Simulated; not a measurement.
# Co3Sn2S2: parallel and opposed starts

Does Co3Sn2S2 prefer parallel or opposed moments?

Calculated with an electronic-structure code; PBE; plane-wave spin-polarised DFT, collinear, PAW, self-consistent single point; PAW set soft_1.

This is a report of a sequence of runs, with most program output left out.

### Step 1. Set-up

The structure is trigonal, space group R-3m (No. 166). The conventional cell has a = 5.357 Å, b = 5.357 Å, c = 13.127 Å, α = 90.00°, β = 90.00°, γ = 120.00°. Nearest to Co lie 2 S at 2.17 Å. Nearest to Sn lie 6 Co at 2.68 Å and 2 S at 2.85 Å. Nearest to Sn lie 6 Co at 2.68 Å and 6 S at 3.16 Å. Nearest to S lie 3 Co at 2.17 Å and 4 Sn at 2.85 to 3.16 Å. Farther neighbours and most contacts between anions are not listed.

### Step 2. Order 1, typed as ferro +++

A self-consistent run from these starting moments shows which magnetic state they lead to.

All moments start parallel, the simplest order.

Input file input.yaml:

```yaml
crystal:
  lattice:
    - [2.678695, 1.5465452793, 4.3758]
    - [-2.678695, 1.5465452793, 4.3758]
    - [0.0, -3.0930905587, 4.3758]
  atoms:
    - { symbol: Co, position: [0.0, 0.0, 0.5], spin: 2.0 }
    - { symbol: Co, position: [0.5, 0.0, 0.0], spin: 2.0 }
    - { symbol: Co, position: [0.0, 0.5, 0.0], spin: 2.0 }
    - { symbol: Sn, position: [0.5, 0.5, 0.5] }
    - { symbol: Sn, position: [0.0, 0.0, 0.0] }
    - { symbol: S, position: [0.283, 0.283, 0.283] }
    - { symbol: S, position: [0.717, 0.717, 0.717] }
magnetization:
  spin_polarized: true
kpoints:
  mp_grid: { grid: [8, 8, 8] }
hamiltonian:
  xc: pbe
  pseudopotentials: { kind: paw, paw: { folder: soft_1 } }
scf:
  occupations: { method: fermi_dirac, width: 0.05 }
  lower_state_search: "off"
checkpoint:
  write: ground.run
  compress: false
  write_wavefunctions: false
  write_every: 100000
```

Started as:

```bash
$ dft run input.yaml --threads 8 --pin off --max-ram 15360MiB --backend cpu --events-out ev --progress --plain --runs-dir out
```

Elapsed: 12 s, on 8 threads of Arm Neoverse V1, shared host; peak memory 0.93 GiB; 83 s of CPU time.

Site moment by atom:

```
atom  site moment (μB)
 Co1             0.344
 Co2             0.344
 Co3             0.344
 Sn4            -0.005
 Sn5            -0.010
  S6             0.007
  S7             0.007
```

The run ends ferromagnetic, with moments up to 0.344 μB.

### Step 3. Order 2, typed as antiferro q=(0,0,1/2) +−+−+−

Wavevectors q are in fractions of the reciprocal vectors of the first cell as typed.

Now an order with opposed moments, at the same cutoff and smearing.

The cell is doubled to 14 atoms to hold this order.

input.yaml, the sections that differ from step 2:

```yaml
crystal:
  lattice:
    - [2.678695, 1.5465452793, 4.3758]
    - [-2.678695, 1.5465452793, 4.3758]
    - [0.0, -6.1861811174, 8.7516]
  atoms:
    - { symbol: Co, position: [0.0, 0.0, 0.25], spin: 2.0 }
    - { symbol: Co, position: [0.0, 0.0, 0.75], spin: -2.0 }
    - { symbol: Co, position: [0.5, 0.0, 0.0], spin: 2.0 }
    - { symbol: Co, position: [0.5, 0.0, 0.5], spin: -2.0 }
    - { symbol: Co, position: [0.0, 0.5, 0.0], spin: 2.0 }
    - { symbol: Co, position: [0.0, 0.5, 0.5], spin: -2.0 }
    - { symbol: Sn, position: [0.5, 0.5, 0.25] }
    - { symbol: Sn, position: [0.5, 0.5, 0.75] }
    - { symbol: Sn, position: [0.0, 0.0, 0.0] }
    - { symbol: Sn, position: [0.0, 0.0, 0.5] }
    - { symbol: S, position: [0.283, 0.283, 0.1415] }
    - { symbol: S, position: [0.283, 0.283, 0.6415] }
    - { symbol: S, position: [0.717, 0.717, 0.3585] }
    - { symbol: S, position: [0.717, 0.717, 0.8585] }
kpoints:
  mp_grid: { grid: [8, 8, 4] }
output:
  write_density: true
  write_potential: true
  elf: true
  volumetric_format: npy
# magnetization, hamiltonian, scf, checkpoint: as in step 2
```

Elapsed: 93 s, on 8 threads; peak memory 2.7 GiB.

Site moment by atom:

```
atom  site moment (μB)
 Co1             0.000
 Co2             0.000
 Co3             0.140
 Co4            -0.140
 Co5             0.140
 Co6            -0.140
 Sn7             0.000
 Sn8             0.000
 Sn9            -0.003
Sn10             0.003
 S11             0.003
 S12            -0.003
 S13            -0.003
 S14             0.003
```

The run ends non-magnetic by the rule used here (no moment over 0.15 μB; the largest is 0.140), 4.08 meV an atom above the first run in free energy.

### Step 4. Start 3: antiferro q=(0,1/2,1/2) +−+−−+

The density is converged from the given moments; the state reached depends on that start.

The cell is doubled to 14 atoms to hold this order.

This run holds the same structure in another cell (b 5.359 → 10.717 Å, c 10.717 → 9.282 Å, α 60.0 → 30.0°, β 60.0 → 54.7°).

input.yaml, the sections that differ from step 3:

```yaml
crystal:
  lattice:
    - [2.678695, 1.5465452793, 4.3758]
    - [-5.35739, 3.0930905586, 8.7516]
    - [-2.678695, -1.5465452794, 8.7516]
  atoms:
    - { symbol: Co, position: [0.0, 0.75, 0.5], spin: 2.0 }
    - { symbol: Co, position: [0.0, 0.25, 0.5], spin: -2.0 }
    - { symbol: Co, position: [0.5, 0.0, 0.0], spin: 2.0 }
    - { symbol: Co, position: [0.5, 0.5, 0.0], spin: -2.0 }
    - { symbol: Co, position: [0.0, 0.25, 0.0], spin: -2.0 }
    - { symbol: Co, position: [0.0, 0.75, 0.0], spin: 2.0 }
    - { symbol: Sn, position: [0.5, 0.0, 0.5] }
    - { symbol: Sn, position: [0.5, 0.5, 0.5] }
    - { symbol: Sn, position: [0.0, 0.0, 0.0] }
    - { symbol: Sn, position: [0.0, 0.5, 0.0] }
    - { symbol: S, position: [0.283, 0.0, 0.283] }
    - { symbol: S, position: [0.283, 0.5, 0.283] }
    - { symbol: S, position: [0.717, 0.0, 0.717] }
    - { symbol: S, position: [0.717, 0.5, 0.717] }
kpoints:
  mp_grid: { grid: [8, 4, 8] }
# magnetization, hamiltonian, scf, checkpoint: as in step 3
# output: removed
```

Run time: 65 s. Hardware: 8 threads; peak memory 2.8 GiB; 8.5 min of CPU time.

The site moment vanishes on all atoms.

The run ends non-magnetic by the rule used here (no moment over 0.15 μB; the largest is 0.000), 4.13 meV an atom above the first run in free energy.

### Step 5. Run 4 (antiferro q=(1/2,1/2,1/2) +−+−+−)

The cell is doubled to 14 atoms to hold this order.

This run holds the same structure in another cell (a 5.359 → 10.717 Å, b 10.717 → 9.282 Å, α 30.0 → 33.5°, β 54.7 → 30.0°, γ 60.0 → 30.0°).

input.yaml, the sections that differ from step 4:

```yaml
crystal:
  lattice:
    - [5.35739, 3.0930905586, 8.7516]
    - [0.0, 3.0930905586, 8.7516]
    - [2.678695, -1.5465452794, 8.7516]
  atoms:
    - { symbol: Co, position: [0.75, 0.0, 0.5], spin: 2.0 }
    - { symbol: Co, position: [0.25, 0.0, 0.5], spin: -2.0 }
    - { symbol: Co, position: [0.25, 0.0, 0.0], spin: 2.0 }
    - { symbol: Co, position: [0.75, 0.0, 0.0], spin: -2.0 }
    - { symbol: Co, position: [0.75, 0.5, 0.0], spin: 2.0 }
    - { symbol: Co, position: [0.25, 0.5, 0.0], spin: -2.0 }
    - { symbol: Sn, position: [0.75, 0.5, 0.5] }
    - { symbol: Sn, position: [0.25, 0.5, 0.5] }
    - { symbol: Sn, position: [0.0, 0.0, 0.0] }
    - { symbol: Sn, position: [0.5, 0.0, 0.0] }
    - { symbol: S, position: [0.8585, 0.283, 0.283] }
    - { symbol: S, position: [0.3585, 0.283, 0.283] }
    - { symbol: S, position: [0.6415, 0.717, 0.717] }
    - { symbol: S, position: [0.1415, 0.717, 0.717] }
kpoints:
  mp_grid: { grid: [4, 8, 8] }
# magnetization, hamiltonian, scf, checkpoint: as in step 4
```

It took 13 s on 8 threads; peak memory 1.9 GiB; 1.7 min of CPU time.

The run ends antiferromagnetic, with moments up to 0.220 μB, 3.37 meV an atom above the first run in free energy.

### Step 6. Order 5, typed as antiferro q=(0,0,1/2) +−+−−+

This order needs a doubled cell of 14 atoms.

input.yaml, the sections that differ from step 5:

```yaml
crystal:
  lattice:
    - [2.678695, 1.5465452793, 4.3758]
    - [-2.678695, 1.5465452793, 4.3758]
    - [0.0, -6.1861811174, 8.7516]
  atoms:
    - { symbol: Co, position: [0.0, 0.0, 0.25], spin: 2.0 }
    - { symbol: Co, position: [0.0, 0.0, 0.75], spin: -2.0 }
    - { symbol: Co, position: [0.5, 0.0, 0.0], spin: 2.0 }
    - { symbol: Co, position: [0.5, 0.0, 0.5], spin: -2.0 }
    - { symbol: Co, position: [0.0, 0.5, 0.0], spin: -2.0 }
    - { symbol: Co, position: [0.0, 0.5, 0.5], spin: 2.0 }
    - { symbol: Sn, position: [0.5, 0.5, 0.25] }
    - { symbol: Sn, position: [0.5, 0.5, 0.75] }
    - { symbol: Sn, position: [0.0, 0.0, 0.0] }
    - { symbol: Sn, position: [0.0, 0.0, 0.5] }
    - { symbol: S, position: [0.283, 0.283, 0.1415] }
    - { symbol: S, position: [0.283, 0.283, 0.6415] }
    - { symbol: S, position: [0.717, 0.717, 0.3585] }
    - { symbol: S, position: [0.717, 0.717, 0.8585] }
kpoints:
  mp_grid: { grid: [8, 8, 4] }
# magnetization, hamiltonian, scf, checkpoint: as in step 5
```

Elapsed: 72 s, on 8 threads; peak memory 2.7 GiB.

The run ends non-magnetic by the rule used here (no moment over 0.15 μB; the largest is 0.000), 4.13 meV an atom above the first run in free energy.

### Step 7. Order 6, typed as antiferro q=(0,1/2,1/2) +−+−+−

The cell is doubled to 14 atoms to hold this order.

input.yaml, the sections that differ from step 6:

```yaml
crystal:
  lattice:
    - [2.678695, 1.5465452793, 4.3758]
    - [-5.35739, 3.0930905586, 8.7516]
    - [-2.678695, -1.5465452794, 8.7516]
  atoms:
    - { symbol: Co, position: [0.0, 0.75, 0.5], spin: 2.0 }
    - { symbol: Co, position: [0.0, 0.25, 0.5], spin: -2.0 }
    - { symbol: Co, position: [0.5, 0.0, 0.0], spin: 2.0 }
    - { symbol: Co, position: [0.5, 0.5, 0.0], spin: -2.0 }
    - { symbol: Co, position: [0.0, 0.25, 0.0], spin: 2.0 }
    - { symbol: Co, position: [0.0, 0.75, 0.0], spin: -2.0 }
    - { symbol: Sn, position: [0.5, 0.0, 0.5] }
    - { symbol: Sn, position: [0.5, 0.5, 0.5] }
    - { symbol: Sn, position: [0.0, 0.0, 0.0] }
    - { symbol: Sn, position: [0.0, 0.5, 0.0] }
    - { symbol: S, position: [0.283, 0.0, 0.283] }
    - { symbol: S, position: [0.283, 0.5, 0.283] }
    - { symbol: S, position: [0.717, 0.0, 0.717] }
    - { symbol: S, position: [0.717, 0.5, 0.717] }
kpoints:
  mp_grid: { grid: [8, 4, 8] }
# magnetization, hamiltonian, scf, checkpoint: as in step 6
```

The job ended after 73 s (8 threads; peak memory 2.8 GiB; 9.6 min of CPU time).

The run ends antiferromagnetic, with moments up to 0.160 μB; some typed moments fell under 0.15 μB, 3.96 meV an atom above the first run in free energy.

### Step 8. Energies of the orders

Lowest of the starts tried; no proof of the ground state; «order kept» is no where a typed moment turned over or fell under 0.15 μB. Ranking, by row:

```
                     typed order        final state  order kept  energy over the lowest (meV an atom)  energy (meV a magnetic atom)  largest moment (μB)  net moment (μB a cell)  atoms
                       ferro +++      ferromagnetic         yes                                     0                             0                0.344                   0.967      7
antiferro q=(1/2,1/2,1/2) +-+-+-  antiferromagnetic         yes                                 3.368                          7.86                 0.22                       0     14
  antiferro q=(0,1/2,1/2) +-+-+-  antiferromagnetic          no                                 3.956                         9.232                 0.16                       0     14
    antiferro q=(0,0,1/2) +-+-+-       non-magnetic          no                                 4.081                         9.522                 0.14                       0     14
    antiferro q=(0,0,1/2) +-+--+       non-magnetic          no                                 4.131                         9.638                    0                       0     14
  antiferro q=(0,1/2,1/2) +-+--+       non-magnetic          no                                 4.133                         9.645                    0                       0     14
```

### Step 9. Results

```yaml
lowest_state_found: ferromagnetic (typed ferro +++)
largest_site_moment_in_that_state: 0.344 μB
net_moment_a_cell_in_that_state: 0.97 μB
next_state: antiferromagnetic, 7.86 meV a magnetic atom higher
```

Of the runs that finished, the ferromagnetic state from the start «ferro +++» lies lowest, with moments up to 0.344 μB, 7.9 meV a magnetic atom below the next, an antiferromagnetic state. 4 of 6 starts lost or turned typed moments, so their energies belong to the state reached, not the one typed. These are free energies at a smearing of 0.05 eV.

To bear in mind: Only free energies at a smearing of 0.05 eV are compared; with states at the Fermi level the differences shift at zero width. Only the starts of this study were tried; further patterns, canted and longer-period orders are not in the ranking. The cell is a database entry; whether it is the phase that this substance takes at low temperature was not checked, so the results belong to this structure alone. The program's own search for lower states was off in the run that this rests on. This state has no gap, for one spin at least. Whether the real crystal is a metal was not checked: correlation or a distortion that this level or cell lacks can open a gap in such compounds.

[Logs and program files are shortened in this print: banners, set-up blocks, solver, clock and traceback lines can be left out without a mark of their own.]

[Logs are printed without paths, hosts, clocks, repeated set-up lines and the standing remarks that a program may print on its own settings, such as how far it seeks lower states.]

[Hosts, paths, dates, database ids (printed as entryN), source tags and the programs' standing remarks are cut or masked in the printed files.]

[Where a cell is said to come from a database of computed structures, the database is the Materials Project.]
